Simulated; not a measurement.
**Lattice dynamics of AlGaN2 (P-4m2)**

Task: relax AlGaN2 (P-4m2), then find its harmonic phonons.

Method: DFT LDA, scalar-relativistic, plane waves, norm-conserving pseudopotentials.

## Step 1: The structure

Symmetry: P-4m2, No. 115, tetragonal system. Conventional cell: a = 3.141 Å, b = 3.141 Å, c = 4.424 Å, α = 90.00°, β = 90.00°, γ = 90.00°. Nearest to Al lie 4 N at 1.89 Å. Nearest to Ga lie 4 N at 1.95 Å. N has 2 Al at 1.89 Å and 2 Ga at 1.95 Å nearest. Farther neighbours and most contacts between anions are not listed.

## Step 2: Relaxation

Harmonic phonons are second derivatives at a point where the forces vanish, and they are wanted at zero stress, so atoms and cell are relaxed first.

Contents of input.yaml:

```yaml
crystal:
  lattice:
    - [3.1408770487, 0.0, 0.0]
    - [0.0, 3.1408770487, 0.0]
    - [0.0, 0.0, 4.42383794]
  atoms:
    - { symbol: Al, position: [0.5, 0.5, 0.5] }
    - { symbol: Ga, position: [0.0, 0.0, 0.0] }
    - { symbol: "N", position: [0.5, 0.0, 0.73826481] }
    - { symbol: "N", position: [0.0, 0.5, 0.26173519] }
kpoints:
  mp_grid: { grid: [6, 6, 4] }
hamiltonian:
  xc: lda
  pseudopotentials: { kind: nc }
scf:
  occupations: { method: gaussian, width: 0.02 }
output:
  forces: true
  stress: true
  eigenvalues: true
relax:
  adjacent_minimum: "off"
  f_tol: 0.005
  max_steps: 80
  cell: { stress_tol: 0.05 }
```

Started as:

```bash
> dft run input.yaml --threads 4 --pin off --max-ram 7168MiB --backend cpu --events-out ev --progress --plain --runs-dir out
```

Numbers of over 12 decimals in the logs are rounded to 6 here.

Output:

```text
Engine: dft, aarch64-unknown-linux-gnu
Pseudopotentials: kind: nc
Pseudopotential: Al, nc, valence charge 3, recommended cutoff 598.650497 eV (normal), Al.nc.paw (PseudoDojo's, or run here from an input of PseudoDojo's: the run reads no file of this project's for it)
Pseudopotential: Ga, nc, valence charge 13, recommended cutoff 1088.45545 eV (normal), Ga.nc.paw (PseudoDojo's, or run here from an input of PseudoDojo's: the run reads no file of this project's for it)
Pseudopotential: N, nc, valence charge 5, recommended cutoff 1142.878222 eV (normal), N.nc.paw (PseudoDojo's, or run here from an input of PseudoDojo's: the run reads no file of this project's for it)
Functional definition: SPW92
  exchange = slater_x
  correlation = pw_c
Crystal: 4 atoms, lattice volume = 43.642 Å³
Basis set: ecut = 1142.878222 eV, 3841 PW (Γ)
Bands: 17, of which v1, the nominal top of the filled ones, is band 13 counted from 1 (12 counted from 0)
Symmetry: 8 space group operations
Space group: P-4m2 (ITA 115), of the structure as read, at distance tolerance 3.5e-5 Å
k-points: 30 of 144 (time reversal used)
Non-local potential: Al, projectors of the file, l = 0: 2, l = 1: 2, l = 2: 2
Non-local potential: Ga, projectors of the file, l = 0: 2, l = 1: 2, l = 2: 2
Non-local potential: N, projectors of the file, l = 0: 2, l = 1: 2
Initial density: superposition of atomic densities (chi_scale 0.1, normalization cell, long waves kept (reshape's long-wave potential 0.06 eV rms))
Initial wavefunctions: pseudopotential atomic-orbital guess
Functional: x = slater, c = lda
SCF iter   1: F=—  HF=-2712.555500 eV  |F-HF|=—  |Δ(HF+E_count)|=         —  Δρ=1.12e-1  dr2=6.17e0  ethr=3.10e-3  ⟨swp⟩=6.3  Hψ=2946  notcnv=0
preconditioner: auto → none  [insulator: Δε(μ)=3.885 eV  Ē_g=16.339 eV  σ=0.020 eV  W_gap=1.00  n_scr=14 (ndim 8)  ℏωp=28.7 eV  f_vac=0.000  D(μ)=0.00/eV (n_scr^D=0)  ε∞_Penn≈4.1]
SCF iter   2: F=—  HF=-2710.985155 eV  |F-HF|=—  |Δ(HF+E_count)|=    1.57e0  Δρ=6.18e-2  dr2=1.04e0  ethr=3.10e-3  ⟨swp⟩=3.5  Hψ=1393  notcnv=0
SCF iter   3: F=—  HF=-2710.697393 eV  |F-HF|=—  |Δ(HF+E_count)|=   2.88e-1  Δρ=1.79e-2  dr2=7.91e-2  ethr=3.10e-3  ⟨swp⟩=2.1  Hψ=934  notcnv=0
SCF iter   4: F=—  HF=-2710.677720 eV  |F-HF|=—  |Δ(HF+E_count)|=   1.97e-2  Δρ=3.60e-3  dr2=4.91e-3  ethr=3.04e-4  ⟨swp⟩=2.6  Hψ=932  notcnv=0
SCF iter   5: F=—  HF=-2710.676183 eV  |F-HF|=—  |Δ(HF+E_count)|=   1.54e-3  Δρ=4.63e-4  dr2=4.15e-5  ethr=1.89e-5  ⟨swp⟩=2.1  Hψ=936  notcnv=0
SCF iter   6: F=—  HF=-2710.676174 eV  |F-HF|=—  |Δ(HF+E_count)|=   8.63e-6  Δρ=1.64e-4  dr2=3.28e-6  ethr=1.60e-7  ⟨swp⟩=2.3  Hψ=846  notcnv=0
SCF iter   7: F=-2710.676175 eV  HF=-2710.676175 eV  |F-HF|=7.96e-9  |Δ(HF+E_count)|=   6.95e-7  Δρ=1.78e-5  dr2=3.83e-8  ethr=3.85e-10  ⟨swp⟩=4.1  Hψ=2401  notcnv=0
SCF 1 converged in 7 iterations: F = -2710.676175 eV  dr2 = 3.83e-8
relax step   1: F+E_penalty+E_count = -2710.67617484 eV  Δ(F+E_penalty+E_count) = +0.000e0 eV  max|allowed force component| = 1.577e-1 eV/Å  Δτ_max = 0.0000 Å  P = -5.671 GPa  Ω = 43.642 Å³  (7 SCF iters, dr2 threshold 1.00e-7 eV, accepted)
Crystal: 4 atoms, lattice volume = 42.943 Å³
Basis set: ecut = 1142.878222 eV, 3777 PW (Γ)
Initial density: handed on by an earlier stage of this run
Initial wavefunctions: those handed on with the density
iter 1 solved again at ethr=2.85e-5 eV; its pass at ethr=3.10e-3 eV (dr2=7.42e-3 eV) is discarded
SCF iter   1: F=—  HF=-2710.697325 eV  |F-HF|=—  |Δ(HF+E_count)|=         —  Δρ=3.86e-3  dr2=6.80e-3  ethr=2.85e-5  ⟨swp⟩=2.1  Hψ=3112  notcnv=0
preconditioner: auto → none  [insulator: Δε(μ)=3.038 eV  Ē_g=15.732 eV  σ=0.020 eV  W_gap=1.00  n_scr=14 (ndim 8)  ℏωp=28.9 eV  f_vac=0.001  D(μ)=0.00/eV (n_scr^D=0)  ε∞_Penn≈4.4]
SCF iter   2: F=—  HF=-2710.695662 eV  |F-HF|=—  |Δ(HF+E_count)|=   1.66e-3  Δρ=1.84e-3  dr2=1.15e-3  ethr=2.62e-5  ⟨swp⟩=2.1  Hψ=854  notcnv=0
SCF iter   3: F=—  HF=-2710.695333 eV  |F-HF|=—  |Δ(HF+E_count)|=   3.29e-4  Δρ=3.34e-4  dr2=3.12e-5  ethr=4.41e-6  ⟨swp⟩=2.0  Hψ=832  notcnv=0
SCF iter   4: F=—  HF=-2710.695319 eV  |F-HF|=—  |Δ(HF+E_count)|=   1.34e-5  Δρ=6.85e-5  dr2=2.57e-6  ethr=1.20e-7  ⟨swp⟩=2.3  Hψ=805  notcnv=0
SCF iter   5: F=-2710.695319 eV  HF=-2710.695319 eV  |F-HF|=2.44e-8  |Δ(HF+E_count)|=   7.36e-7  Δρ=1.89e-5  dr2=7.17e-8  ethr=1.54e-9  ⟨swp⟩=6.8  Hψ=2583  notcnv=0
SCF 2 converged in 5 iterations: F = -2710.695319 eV  dr2 = 7.17e-8
relax step   2: F+E_penalty+E_count = -2710.69531868 eV  Δ(F+E_penalty+E_count) = -1.914e-2 eV  max|allowed force component| = 4.764e-2 eV/Å  Δτ_max = 0.0044 Å  P = -2.614 GPa  Ω = 42.943 Å³  energy of the carried Pulay correction = +7.275e-5 eV  (5 SCF iters, dr2 threshold 4.00e-7 eV, accepted)
Crystal: 4 atoms, lattice volume = 42.366 Å³
Basis set: ecut = 1142.878222 eV, 3713 PW (Γ)
iter 1 solved again at ethr=1.95e-5 eV; its pass at ethr=3.10e-3 eV (dr2=5.06e-3 eV) is discarded
SCF iter   1: F=—  HF=-2710.701434 eV  |F-HF|=—  |Δ(HF+E_count)|=         —  Δρ=3.24e-3  dr2=4.75e-3  ethr=1.95e-5  ⟨swp⟩=1.8  Hψ=2996  notcnv=0
preconditioner: auto → none  [insulator: Δε(μ)=3.139 eV  Ē_g=15.833 eV  σ=0.020 eV  W_gap=1.00  n_scr=14 (ndim 8)  ℏωp=29.1 eV  f_vac=0.001  D(μ)=0.00/eV (n_scr^D=0)  ε∞_Penn≈4.4]
SCF iter   2: F=—  HF=-2710.700255 eV  |F-HF|=—  |Δ(HF+E_count)|=   1.18e-3  Δρ=1.53e-3  dr2=7.76e-4  ethr=1.83e-5  ⟨swp⟩=2.0  Hψ=869  notcnv=0
SCF iter   3: F=—  HF=-2710.700027 eV  |F-HF|=—  |Δ(HF+E_count)|=   2.28e-4  Δρ=2.84e-4  dr2=2.28e-5  ethr=2.98e-6  ⟨swp⟩=2.0  Hψ=850  notcnv=0
SCF iter   4: F=—  HF=-2710.700019 eV  |F-HF|=—  |Δ(HF+E_count)|=   7.80e-6  Δρ=4.63e-5  dr2=1.26e-6  ethr=8.76e-8  ⟨swp⟩=2.6  Hψ=809  notcnv=0
SCF iter   5: F=-2710.700019 eV  HF=-2710.700019 eV  |F-HF|=1.00e-8  |Δ(HF+E_count)|=   3.79e-7  Δρ=1.45e-5  dr2=3.98e-8  ethr=1.54e-9  ⟨swp⟩=6.3  Hψ=2476  notcnv=0
SCF 3 converged in 5 iterations: F = -2710.700019 eV  dr2 = 3.98e-8
relax step   3: F+E_penalty+E_count = -2710.70001891 eV  Δ(F+E_penalty+E_count) = -4.700e-3 eV  max|allowed force component| = 9.229e-3 eV/Å  Δτ_max = 0.0021 Å  P = +0.117 GPa  Ω = 42.366 Å³  energy of the carried Pulay correction = +1.338e-4 eV  (5 SCF iters, dr2 threshold 4.00e-7 eV, accepted)
[...]
relax step   4: F+E_penalty+E_count = -2710.70002819 eV  Δ(F+E_penalty+E_count) = -9.278e-6 eV  max|allowed force component| = 6.014e-4 eV/Å  Δτ_max = 0.0003 Å  P = -0.004 GPa  Ω = 42.391 Å³  energy of the carried Pulay correction = +1.312e-4 eV  (3 SCF iters, dr2 threshold 4.20e-8 eV, accepted)
Initial wavefunctions: pseudopotential atomic-orbital guess (no wavefunctions were taken with the density)
iter 1 solved again at ethr=9.28e-8 eV; its pass at ethr=3.10e-3 eV (dr2=2.41e-5 eV) is discarded
SCF iter   1: F=—  HF=-2710.699927 eV  |F-HF|=—  |Δ(HF+E_count)|=         —  Δρ=1.96e-5  dr2=4.05e-8  ethr=9.28e-8  ⟨swp⟩=3.7  Hψ=4734  notcnv=0
preconditioner: auto → none  [insulator: Δε(μ)=3.110 eV  Ē_g=15.823 eV  σ=0.020 eV  W_gap=1.00  n_scr=14 (ndim 8)  ℏωp=29.1 eV  f_vac=0.001  D(μ)=0.00/eV (n_scr^D=0)  ε∞_Penn≈4.4]
SCF iter   2: F=—  HF=-2710.699927 eV  |F-HF|=—  |Δ(HF+E_count)|=   2.82e-8  Δρ=9.77e-6  dr2=7.46e-9  ethr=1.56e-10  ⟨swp⟩=2.3  Hψ=899  notcnv=0
SCF iter   3: F=—  HF=-2710.699927 eV  |F-HF|=—  |Δ(HF+E_count)|=   3.40e-9  Δρ=2.73e-6  dr2=2.55e-9  ethr=2.87e-11  ⟨swp⟩=2.1  Hψ=736  notcnv=0
SCF iter   4: F=-2710.699927 eV  HF=-2710.699927 eV  |F-HF|=1.68e-11  |Δ(HF+E_count)|=  5.80e-10  Δρ=6.46e-7  dr2=2.16e-11  ethr=1.00e-12  ⟨swp⟩=4.0  Hψ=2490  notcnv=0
SCF 5 converged in 4 iterations: F = -2710.699927 eV  dr2 = 2.16e-11
relax step   5: F+E_penalty+E_count = -2710.69992676 eV  Δ(F+E_penalty+E_count) = +1.014e-4 eV  max|allowed force component| = 5.847e-4 eV/Å  Δτ_max = 0.0000 Å  P = -0.010 GPa  Ω = 42.391 Å³  stress off target by 1.01e-2 GPa  SCF on the basis re-selected at this cell (its energy is not comparable with the rows above)  (4 SCF iters)
basis re-selected at this cell: Δ(F+E_penalty+E_count) = +1.014e-4 eV, ΔP = -0.006 GPa vs the last step (what re-selecting the basis moved, of the pressure what is left beyond the Pulay correction that the steps carried, after the strain that the cell walked since its last selection, with what the two solves' SCF thresholds leave and, on support functions, any second-order correction that the steps lacked; it is no m [...]
SCF converged after 4 iterations
Free energy (F): -2710.699927 eV
Harris-Foulkes:  -2710.699927 eV  (|F-HF|=1.68e-11)
Internal energy: -2710.699927 eV  (E = F + TS)
E sigma→0 (E₀):  -2710.699927 eV
Fermi energy:    10.514023 eV
--- Per-component energies (eV) ---
  E_band       = 13.456899
  E_kinetic    = 2129.360608
  E_local      = -2042.312658  (includes V_loc(G=0)·N_el)
  E_nonlocal   = -1089.614797
  E_hartree    = 801.064091
  E_xc         = -760.563028
  E_vxc        = -586.104522  (∫ρ·V_xc dr)
  E_ewald      = -1748.634143
  E_smearing   = -0.000000  (= −TS)
  E_closure    = -0.000000  (closes the sum)
  Σ components = -2710.699927   (vs F -2710.699927, Δ=0.00e0)
--- Forces (eV/Å), atoms counted from 1 ---
  atom   1  Al    -0.00000000    -0.00000000     0.00000000
  atom   2  Ga    -0.00000000    -0.00000000     0.00000000
  atom   3  N      0.00000000     0.00000000    -0.00058474
  atom   4  N      0.00000000     0.00000000     0.00058474
  max |Σ_I F_I| component: 3.68e-16 eV/Å
--- Stress (GPa, compression-positive) ---
       -0.010140       0.000000      -0.000000
        0.000000      -0.010140      -0.000000
       -0.000000      -0.000000      -0.008947
  P = ⅓ Tr σ = -0.0097 GPa (-0.097 kbar)
--- Band table (eV; the first three rows and the last of 30) ---
  k-point 0: bands = [... 9 lower, 6.5450, 8.7331, 8.9589, 8.9589, 12.0690, 12.4914, 16.5870, 20.3076]
  k-point 1: bands = [... 9 lower, 6.8215, 7.6626, 8.5619, 8.5619, 12.9647, 13.5133, 16.9083, 19.2254]
  k-point 2: bands = [... 9 lower, 7.3421, 7.3421, 7.9262, 7.9262, 14.3117, 14.4374, 17.0224, 18.2483]
  k-point 29: bands = [... 9 lower, 4.8293, 5.5965, 5.6039, 5.6039, 15.1570, 15.1570, 18.0044, 19.8895]
--- Relaxed structure (4 steps of the walk, 4 accepted, 1 SCFs on fresh bases) ---
  F+E_penalty+E_count = -2710.69992676 eV   max|allowed force component| = 5.847e-4 eV/Å   (the final SCF, on the basis selected at the relaxed cell)
  cell:  # Å, volume = 42.3907 Å³
    - [3.111542, 0.0, 0]
    - [0.0, 3.111542, 0.0]
    - [0, 0.0, 4.378441]
  atoms:
    - { symbol: Al, position: [0.500000, 0.500000, 0.500000] }
    - { symbol: Ga, position: [0, 0.0, 0] }
    - { symbol: N, position: [0.500000, 0.0, 0.739655] }
    - { symbol: N, position: [0, 0.500000, 0.260345] }
```

Elapsed: 19 s, on 4 threads of Arm Neoverse N1, shared host; peak memory 0.39 GiB; 75 s of CPU time.

Relaxation path:

```tsv
step	energy less that of the first step (eV)	largest force component (eV/Å)	pressure (GPa)	volume (Å³)
1	0.0000	0.1577	-5.67	43.64
2	-0.0191	0.0476	-2.61	42.94
3	-0.0238	0.0092	0.12	42.37
4	-0.0239	0.0006	0.00	42.39
5*	-0.0238	0.0006	-0.01	42.39
```

Relaxation steps marked * repeat the geometry before them on a plane-wave basis chosen anew for their cell, so energy and pressure can jump there.

The run keeps the 8 symmetry operations that it works with, so distortions that break them were not tested.

```tsv
conventional cell, symmetrised	before	after	change
a (Å)	3.141	3.112	-0.9 %
b (Å)	3.141	3.112	-0.9 %
c (Å)	4.424	4.378	-1.0 %
volume (Å³/atom)	10.91	10.60	-2.9 %
```

Final coordinates:

```xyz
4
Lattice="3.1115 0.0000 0.0000 0.0000 3.1115 0.0000 0.0000 0.0000 4.3784" Properties=species:S:1:pos:R:3 pbc="T T T"
Al    1.5558    1.5558    2.1892
Ga    0.0000    0.0000    0.0000
N     1.5558    0.0000    3.2385
N     0.0000    1.5558    1.1399
```

A gap read on the k-mesh alone can miss the band edges.

Numbers from this step:

* pressure: -0.009742 GPa
* gap on the k-mesh: 3.110 eV
* volume per atom: 10.60 Å³
* direct gap on mesh: 3.110 eV

In this step the volume went from 10.91 to 10.60 Å³/atom.

## Step 3: Tight relaxation

Phonons need a cell at rest on their own settings, so the relaxation is repeated with tight tolerances on forces and stress, using the mesh and the filling of the phonon run that follows.

Contents of input.yaml:

```yaml
crystal:
  lattice:
    - [3.1115417644, 0.0, 0.0]
    - [0.0, 3.1115417644, 0.0]
    - [0.0, 0.0, 4.3784405486]
  atoms:
    - { symbol: Al, position: [0.5, 0.5, 0.5] }
    - { symbol: Ga, position: [0.0, 0.0, 0.0] }
    - { symbol: "N", position: [0.5, 0.0, 0.7396550468] }
    - { symbol: "N", position: [0.0, 0.5, 0.2603449532] }
kpoints:
  mp_grid: { grid: [8, 8, 4] }
hamiltonian:
  xc: lda
  pseudopotentials: { kind: nc }
scf:
  occupations: { method: fixed }
output:
  forces: true
  stress: true
  eigenvalues: true
relax:
  adjacent_minimum: "off"
  f_tol: 0.001
  max_steps: 60
  cell: { stress_tol: 0.01 }
```

Output:

```text
[...]
Crystal: 4 atoms, lattice volume = 42.391 Å³
Basis set: ecut = 1142.878222 eV, 3713 PW (Γ)
Bands: 17, of which v1, the nominal top of the filled ones, is band 13 counted from 1 (12 counted from 0)
Symmetry: 8 space group operations
[...]
k-points: 45 of 256 (time reversal used)
[...]
--- Relaxed structure (2 steps of the walk, 2 accepted, 1 SCFs on fresh bases) ---
[...]
cell:  # Å, volume = 42.3904 Å³
    - [3.111316, 0, 0]
    - [0, 3.111316, 0]
    - [0, 0, 4.379039]
  atoms:
    - { symbol: Al, position: [0.5, 0.5, 0.500000] }
    - { symbol: Ga, position: [0, 0, 0] }
    - { symbol: N, position: [0.5, 0, 0.739658] }
    - { symbol: N, position: [0, 0.5, 0.260342] }
[key lines of the parts left out:]
SCF converged after 5 iterations
Free energy (F): -2710.701742 eV
Fermi energy:    8.958278 eV
P = ⅓ Tr σ = -0.0019 GPa (-0.019 kbar)
```

Run time: 19 s. Hardware: 4 threads; peak memory 0.4 GiB; 73 s of CPU time.

Little changed from the start: no atom moved by 0.005 Å and no cell edge by 0.1 %.

Numbers from this step:

* pressure: -0.001915 GPa
* gap on the k-mesh: 3.111 eV
* direct gap on mesh: 3.111 eV

The largest force component left is 0.38 meV/Å and the pressure is -0.002 GPa, within the tolerances set. The cell now holds 10.60 Å³/atom.

(Continued in part 2 of 2.)

[Logs are printed without paths, hosts, clocks, repeated set-up lines and the standing remarks that a program may print on its own settings, such as how far it seeks lower states.]

[Hosts, paths, dates, database ids (printed as entryN), source tags and the programs' standing remarks are cut or masked in the printed files.]
